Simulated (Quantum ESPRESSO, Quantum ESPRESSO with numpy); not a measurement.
## GaN: gap against imposed strain, fitted and tested on a withheld row

System: GaN, 1 Ga and 1 N in the cell. From the study “GaN under biaxial strain, [111] free”.

Method: DFT PBE, scalar-relativistic, plane waves, PseudoDojo norm-conserving pseudopotentials, table sr-pbe-0.4.1-standard (Quantum ESPRESSO 7.5). Settings shared by all rows: cutoff 84 Ry, 8×8×8 k-mesh. Under compression the gap changes by +58 meV for each per cent of compression (line through 5 points, worst residual 4 meV). Under tension the gap changes by -161 meV for each per cent of tension (line through 5 points, worst residual 0 meV). The strain splits the valence top: the next level lies 93 meV below it at -1 % and 80 meV below it at +1 %. Without spin–orbit coupling, spacings that are not well above its splitting, and the hole masses, are not those of the real crystal. Semilocal functionals usually give gaps that are too small, and light masses that are too light along with them. Spin–orbit coupling is left out, which can shift and split bands of the heavier elements.

In-plane strain imposed, axis [111] free.

Computed values, one withheld:

| imposed strain | gap (eV) |
| --- | --- |
| -0.02 | 1.6915 |
| -0.015 | 1.6686 |
| -0.01 | 1.6414 |
| -0.005 | ? |
| 0 | 1.5748 |
| 0.005 | 1.4943 |
| 0.01 | 1.4138 |
| 0.015 | 1.3335 |
| 0.02 | 1.2535 |

Fit the rows given and predict the gap at imposed strain = -0.005.

**Law.** Strain of this kind splits degenerate edges, and another branch bounds the gap on each side of zero, so two straight lines meet in a kink at x = 0, where x is the imposed strain. In symbols, E_g = c0 + c1 min(x, 0) + c2 max(x, 0), with gap in eV.

**Fit.** Least squares on 8 rows gives c0 = 1.57658, c1 = -5.96834 and c2 = -16.1958.

| imposed strain | computed | fit | computed − fit |
| --- | --- | --- | --- |
| -0.02 | 1.6915 | 1.69595 | -0.00445 |
| -0.015 | 1.6686 | 1.66611 | 0.00249 |
| -0.01 | 1.6414 | 1.63626 | 0.00514 |
| 0 | 1.5748 | 1.57658 | -0.00178 |
| 0.005 | 1.4943 | 1.49560 | -0.00130 |
| 0.01 | 1.4138 | 1.41462 | -0.00082 |
| 0.015 | 1.3335 | 1.33364 | -0.00014 |
| 0.02 | 1.2535 | 1.25266 | 0.00084 |

The gap moves by 59.7 meV for each per cent of compression and by -162 meV for each per cent of tension.

**Prediction.** At imposed strain = -0.005 the law predicts 1.60642 eV. The computed value is 1.6098 eV, 0.00338 above the prediction (0.2 % of it). The row lies between fitted rows, so this is an interpolation. The miss is about equal to the rms residual of the fit, 0.00271.

Measured cost of this study's runs, whether or not they are used above (Quantum ESPRESSO's pw.x, PBE, GaN, 2 atoms, cutoff 84 Ry), all on 4 MPI ranks of Arm Neoverse V2, shared host:

| run | k-mesh | dense mesh | runs | wall time |
| --- | --- | --- | --- | --- |
| SCF | 8×8×8 | – | 3 | 3.4 to 4.8 s each |
| cell relaxation | 8×8×8 | – | 1 | 16 s |
| states at fixed density | 16×16×16 | 16×16×16 | 1 | 9.6 s |
| bands at fixed density | – | – | 18 | 4 to 8.9 s each |
| relaxation of atoms | 8×8×8 | – | 18 | 17 to 20 s each |
| states at fixed density | 12×12×12 | 12×12×12 | 8 | 12 to 13 s each |

Each time is that of one step. Some steps read the files of earlier runs, which need not all be listed here.

[Hosts, paths, dates, database ids (printed as entryN), source tags and the programs' standing remarks are cut or masked in the printed files.]
